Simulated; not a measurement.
Computed results, one entry a study.

```
! title: Pd (fcc) as a reference phase
! method: plane-wave PAW DFT, PBEsol; relaxation of a reference phase for chemical potentials; PAW set soft_1
! program: unnamed code
! settings: cutoff 420 eV, 17×17×17 k-mesh, smearing width 0.05 eV, PAW set soft 1
! cost: 1 run, 2 s in all on 4 threads of Arm Neoverse V2, shared host (the runs of this entry)
! volume per atom, start and end: 14.71 and 14.55 Å³
! cell vectors at the end, lengths: 2.740, 2.740, 2.740 Å
CELL_PARAMETERS angstrom
0.00000 1.93775 1.93775
1.93775 0.00000 1.93775
1.93775 1.93775 0.00000
ATOMIC_POSITIONS crystal
Pd 0.00000 0.00000 0.00000
```

[Logs are printed without paths, hosts, clocks, repeated set-up lines and the standing remarks that a program may print on its own settings, such as how far it seeks lower states.]

[Hosts, paths, dates, database ids (printed as entryN), source tags and the programs' standing remarks are cut or masked in the printed files.]
